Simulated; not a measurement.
# What other settings do to the phonons of Be2Si (Fm-3m)

Aim: a phonon run on Be2Si (Fm-3m) at the usual settings, then tests of other inputs against it.

Method: DFT PBE, scalar-relativistic, plane waves, norm-conserving pseudopotentials.

This is a report of a sequence of runs, with most program output left out.

## 1. Starting point

It takes space group Fm-3m (No. 225, cubic). Conventional cell: a = 5.283 Å, b = 5.283 Å, c = 5.283 Å, α = 90.00°, β = 90.00°, γ = 90.00°. Be has 4 Si at 2.29 Å nearest. Si has 8 Be at 2.29 Å nearest. Farther neighbours are not listed.

Structure file:

```cif
data_structure
_symmetry_space_group_name_H-M 'Fm-3m'
_symmetry_Int_Tables_number 225
_cell_length_a 5.2827
_cell_length_b 5.2827
_cell_length_c 5.2827
_cell_angle_alpha 90.000
_cell_angle_beta 90.000
_cell_angle_gamma 90.000
_cell_volume 147.43
loop_
_atom_site_label
_atom_site_type_symbol
_atom_site_symmetry_multiplicity
_atom_site_Wyckoff_symbol
_atom_site_fract_x
_atom_site_fract_y
_atom_site_fract_z
_atom_site_occupancy
Be1 Be 8 c 0.25000 0.25000 0.75000 1
Si1 Si 4 a 0.00000 0.00000 0.00000 1
```

## 2. Modes at Γ

The cell comes from relaxations at this level that are not shown. The zone centre is the only wavevector solved here; it holds the modes that light can see, as far as symmetry allows. No field response is asked, since the mesh shows no gap.

Contents of input.yaml:

```yaml
crystal:
  lattice:
    - [0.0, 2.6413652882, 2.6413652882]
    - [2.6413652882, 0.0, 2.6413652882]
    - [2.6413652882, 2.6413652882, 0.0]
  atoms:
    - { symbol: Be, position: [0.75, 0.75, 0.75] }
    - { symbol: Be, position: [0.25, 0.25, 0.25] }
    - { symbol: Si, position: [0.0, 0.0, 0.0] }
kpoints:
  mp_grid: { grid: [12, 12, 12] }
hamiltonian:
  xc: pbe
  pseudopotentials: { kind: nc }
scf:
  occupations: { method: methfessel_paxton, width: 0.15 }
output:
  eigenvalues: true
phonons:
  method: dfpt
```

Command:

```
$ dft run input.yaml --threads 4 --pin off --max-ram 7168MiB --backend cpu --events-out ev --progress --plain --runs-dir out
```

Run time: 26 s. Hardware: 4 threads of Arm Neoverse V2, shared host; peak memory 1.9 GiB; 1.7 min of CPU time.

This step gave:

```yaml
volume_per_atom: 12.29 Å³
gap_on_the_k_mesh: 0 eV
sum_rule_residual_before_enforcement: 1.88e-5 eV/Å²
point_group: m-3m
highest_optical_mode_at_the_zone_centre_no_lo_to_term: 448.2 cm⁻¹
lowest_optical_zone_centre_mode: 351.3 cm⁻¹
```

Patterns of degenerate modes are one choice out of their space. The modes at Γ (shares of kinetic energy by element, %):

```tsv
mode	frequency (cm⁻¹)	symmetry	Be %	Si %
1	0.0	acoustic	39	61
2	0.0	acoustic	39	61
3	0.0	acoustic	39	61
4	351.3	T2g	100	0
5	351.3	T2g	100	0
6	351.3	T2g	100	0
7	448.2	T1u	61	39
8	448.2	T1u	61	39
9	448.2	T1u	61	39
```

Displacements in mode 6 (351.3 cm⁻¹), the largest set to 1:
```
Be1  0.00 -0.44  1.00
Be2  0.00  0.44 -1.00
Si3  0.00  0.00  0.00
```

Displacements in mode 8 (448.2 cm⁻¹), the largest set to 1:
```
Be1  0.00  0.37 -1.00
Be2  0.00  0.37 -1.00
Si3  0.00 -0.24  0.64
```

Before it was imposed, the acoustic sum rule was missed by 1.9e-5 eV/Å². Small misses are needed for a sound result but don't prove that mesh and cutoff are converged. The lowest optical mode is real, 351 cm⁻¹.

## 3. Test: SCF threshold 0.001 eV

The change under test: SCF threshold 0.001 eV. Left out, the threshold of a response run is 1e-10 eV or tighter, since second derivatives need a tighter ground state than energies do; the typed value is looser. Against the base run the input also has a 2×2×2 q mesh and a cap on SCF iterations.

input.yaml, the sections that differ from step 2:

```yaml
scf:
  occupations: { method: methfessel_paxton, width: 0.15 }
  max_iter: 100
  convergence: { dr2_threshold: 0.001 }
phonons:
  method: dfpt
  qmesh: [2, 2, 2]
  temperatures: { t_max: 1000, t_step: 50 }
  qpath:
    path:
      - [[0.0, 0.0, 0.0], [0.5, 0.0, 0.5], [0.625, 0.25, 0.625]]
      - [[0.375, 0.375, 0.75], [0.0, 0.0, 0.0], [0.5, 0.5, 0.5], [0.5, 0.25, 0.75], [0.5, 0.0, 0.5]]
    npoints: 10
# crystal, kpoints, hamiltonian, output: as in step 2
```

Elapsed: 2 min, on 4 threads; peak memory 2.9 GiB; 7.9 min of CPU time.

Numbers from this step:

| Item | Value |
| --- | --- |
| sum-rule residual before enforcement | 0.06779 eV/Å² |
| lowest frequency on the path | -121.5 cm⁻¹ |
| highest frequency on the path or at a solved wavevector | 527.7 cm⁻¹ |
| lowest optical zone-centre mode | 351.2 cm⁻¹ |
| lowest mode on the q mesh (acoustic modes at Γ apart) | -121.5 cm⁻¹ |

Frequencies (cm⁻¹) solved at each irreducible wavevector; negative means imaginary. Frequencies by wavevector, by row:

```tsv
q in reciprocal lattice units	star	mode 1	mode 2	mode 3	mode 4	mode 5	mode 6	mode 7	mode 8	mode 9
0 0 0	1	0	0	0	351.2	351.2	351.2	448.2	448.2	448.2
0 0 -0.5	4	-73.1	-73.1	301.8	394	394	473.2	475.4	475.4	527.7
0 -0.5 -0.5	3	-121.5	-121.5	362.8	379.5	379.5	442.3	481	481	506.5
```

Patterns of degenerate modes are one choice out of their space. The modes at Γ (shares of kinetic energy by element, %):

```tsv
mode	frequency (cm⁻¹)	symmetry	Be %	Si %
1	0.0	acoustic	39	61
2	0.0	acoustic	39	61
3	0.0	acoustic	39	61
4	351.2	T2g	100	0
5	351.2	T2g	100	0
6	351.2	T2g	100	0
7	448.2	T1u	61	39
8	448.2	T1u	61	39
9	448.2	T1u	61	39
```

With SCF threshold 0.001 eV the modes at Γ move by up to 0.1 cm⁻¹. The program converged the ground state far past the typed threshold, as a response run does, so the frequencies hardly move; the sum-rule residuals can still show it.

## 4. Test: cold smearing 0.2 eV

The change under test: cold smearing 0.2 eV. Smearing changes how the states near the Fermi level or the gap screen a displacement. Against the base run the input also has a 2×2×2 q mesh.

Edit input.yaml of step 3 so:

```diff
@@ -15,5 +15,3 @@
 scf:
-  occupations: { method: methfessel_paxton, width: 0.15 }
-  max_iter: 100
-  convergence: { dr2_threshold: 0.001 }
+  occupations: { method: cold, width: 0.2 }
 output:
```

Elapsed: 1.7 min, on 4 threads; peak memory 2.9 GiB.

This step gave:

```
sum-rule residual before enforcement                    : 8.57e-6 eV/Å²
lowest frequency on the path                            : -118.8 cm⁻¹
highest frequency on the path or at a solved wavevector : 526.9 cm⁻¹
highest optical mode at the zone centre (no LO-TO term) : 449.2 cm⁻¹
lowest optical zone-centre mode                         : 356.6 cm⁻¹
lowest mode on the q mesh (acoustic modes at Γ apart)   : -118.8 cm⁻¹
```

Frequencies (cm⁻¹) solved at each irreducible wavevector; negative means imaginary. Frequencies by wavevector, by row:

```tsv
q in reciprocal lattice units	star	mode 1	mode 2	mode 3	mode 4	mode 5	mode 6	mode 7	mode 8	mode 9
0 0 0	1	0	0	0	356.6	356.6	356.6	449.2	449.2	449.2
0 0 -0.5	4	-72.6	-72.6	301.4	393.4	393.4	473.1	475.1	475.1	526.8
0 -0.5 -0.5	3	-118.8	-118.8	362.9	382.5	382.5	442.3	481.4	481.4	509.1
```

Patterns of degenerate modes are one choice out of their space. Modes at Γ, with each element's share of the kinetic energy:

```tsv
mode	frequency (cm⁻¹)	symmetry	Be %	Si %
1	0.0	acoustic	39	61
2	0.0	acoustic	39	61
3	0.0	acoustic	39	61
4	356.6	T2g	100	0
5	356.6	T2g	100	0
6	356.6	T2g	100	0
7	449.2	T1u	61	39
8	449.2	T1u	61	39
9	449.2	T1u	61	39
```

With cold smearing 0.2 eV the modes at Γ move by up to 5.3 cm⁻¹.

## 5. Test: a typed displacement of 0.01 Å

The change under test: a typed displacement of 0.01 Å. A short step drowns in force noise and a long one picks up anharmonic terms. Against the base run the input also has finite displacements, to which this key belongs, in place of linear response, in a 2×2×2 supercell.

Edit input.yaml of step 4 so:

```diff
@@ -15,3 +15,3 @@
 scf:
-  occupations: { method: cold, width: 0.2 }
+  occupations: { method: methfessel_paxton, width: 0.15 }
 output:
@@ -19,4 +19,4 @@
 phonons:
-  method: dfpt
-  qmesh: [2, 2, 2]
+  method: fd
+  supercell: [2, 2, 2]
   temperatures: { t_max: 1000, t_step: 50 }
@@ -27 +27,2 @@
     npoints: 10
+  amplitude: 0.01
```

Wall time 4.4 min (4 threads); peak memory 6.5 GiB.

This step gave:

* atoms in the supercell: 24
* sum-rule residual before enforcement: 2.28e-5 eV/Å²
* lowest frequency on the path: -121.4 cm⁻¹
* highest frequency on the path or at a solved wavevector: 527.8 cm⁻¹
* highest optical mode at the zone centre (no LO-TO term): 448.2 cm⁻¹
* lowest optical zone-centre mode: 351.3 cm⁻¹

Patterns of degenerate modes are one choice out of their space. Modes at Γ, with each element's share of the kinetic energy:

```tsv
mode	frequency (cm⁻¹)	symmetry	Be %	Si %
1	0.0	acoustic	39	61
2	0.0	acoustic	39	61
3	0.0	acoustic	39	61
4	351.3	T2g	100	0
5	351.3	T2g	100	0
6	351.3	T2g	100	0
7	448.2	T1u	61	39
8	448.2	T1u	61	39
9	448.2	T1u	61	39
```

With finite displacements and a typed displacement of 0.01 Å in place of linear response, the modes at Γ move by less than 0.1 cm⁻¹.

## 6. Test: Fermi-Dirac smearing 0.025 eV

The change under test: Fermi-Dirac smearing 0.025 eV. Smearing changes how the states near the Fermi level or the gap screen a displacement. Against the base run the input also has a 2×2×2 q mesh.

Edit input.yaml of step 5 so:

```diff
@@ -15,3 +15,3 @@
 scf:
-  occupations: { method: methfessel_paxton, width: 0.15 }
+  occupations: { method: fermi_dirac, width: 0.025 }
 output:
@@ -19,4 +19,4 @@
 phonons:
-  method: fd
-  supercell: [2, 2, 2]
+  method: dfpt
+  qmesh: [2, 2, 2]
   temperatures: { t_max: 1000, t_step: 50 }
@@ -27,2 +27 @@
     npoints: 10
-  amplitude: 0.01
```

The job ended after 97 s (4 threads; peak memory 2.8 GiB).

This step gave:

```yaml
sum_rule_residual_before_enforcement: 1.74e-4 eV/Å²
lowest_frequency_on_the_path: -129.5 cm⁻¹
highest_frequency_on_the_path_or_at_a_solved_wavevector: 527.9 cm⁻¹
highest_optical_mode_at_the_zone_centre_no_lo_to_term: 447.8 cm⁻¹
lowest_optical_zone_centre_mode: 340.1 cm⁻¹
lowest_mode_on_the_q_mesh_acoustic_modes_at_gamma_apart: -129.5 cm⁻¹
```

Frequencies (cm⁻¹) solved at each irreducible wavevector; negative means imaginary. Frequencies by wavevector, by row:

```tsv
q in reciprocal lattice units	star	mode 1	mode 2	mode 3	mode 4	mode 5	mode 6	mode 7	mode 8	mode 9
0 0 0	1	0	0	0	340.1	340.1	340.1	447.8	447.8	447.8
0 0 -0.5	4	-74.1	-74.1	302	394.3	394.3	473.1	475.5	475.5	527.9
0 -0.5 -0.5	3	-129.5	-129.5	362.3	372.8	372.8	442.2	479.9	479.9	502.3
```

Patterns of degenerate modes are one choice out of their space. Modes at Γ, with each element's share of the kinetic energy:

```tsv
mode	frequency (cm⁻¹)	symmetry	Be %	Si %
1	0.0	acoustic	39	61
2	0.0	acoustic	39	61
3	0.0	acoustic	39	61
4	340.1	T2g	100	0
5	340.1	T2g	100	0
6	340.1	T2g	100	0
7	447.8	T1u	61	39
8	447.8	T1u	61	39
9	447.8	T1u	61	39
```

With Fermi-Dirac smearing 0.025 eV the modes at Γ move by up to 11.2 cm⁻¹.

## 7. Results

```
highest optical mode at the zone centre (no LO-TO term), base                           : 448 cm⁻¹
lowest optical zone-centre mode, base                                                   : 351 cm⁻¹
highest optical mode at the zone centre (no LO-TO term), SCF threshold 0.001 eV         : 448 cm⁻¹
lowest optical zone-centre mode, SCF threshold 0.001 eV                                 : 351 cm⁻¹
highest optical mode at the zone centre (no LO-TO term), cold smearing 0.2 eV           : 449 cm⁻¹
lowest optical zone-centre mode, cold smearing 0.2 eV                                   : 357 cm⁻¹
highest optical mode at the zone centre (no LO-TO term), a typed displacement of 0.01 Å : 448 cm⁻¹
lowest optical zone-centre mode, a typed displacement of 0.01 Å                         : 351 cm⁻¹
highest optical mode at the zone centre (no LO-TO term), Fermi-Dirac smearing 0.025 eV  : 448 cm⁻¹
lowest optical zone-centre mode, Fermi-Dirac smearing 0.025 eV                          : 340 cm⁻¹
```

**Reading.** Of the tests that ran, the largest move (11.2 cm⁻¹) comes with Fermi-Dirac smearing 0.025 eV. With SCF threshold 0.001 eV the modes at Γ move by up to 0.1 cm⁻¹. The program converged the ground state far past the typed threshold, as a response run does, so the frequencies hardly move; the sum-rule residuals can still show it. With cold smearing 0.2 eV the modes at Γ move by up to 5.3 cm⁻¹. With finite displacements and a typed displacement of 0.01 Å in place of linear response, the modes at Γ move by less than 0.1 cm⁻¹. With Fermi-Dirac smearing 0.025 eV the modes at Γ move by up to 11.2 cm⁻¹. With no gap, or one that is small against the smearing, the frequencies hang on the k mesh and the smearing, most of all near Kohn anomalies. These are harmonic frequencies at zero temperature: anharmonic shifts, linewidths and thermal expansion are left out.

[Logs are printed without paths, hosts, clocks, repeated set-up lines and the standing remarks that a program may print on its own settings, such as how far it seeks lower states.]

[Hosts, paths, dates, database ids (printed as entryN), source tags and the programs' standing remarks are cut or masked in the printed files.]
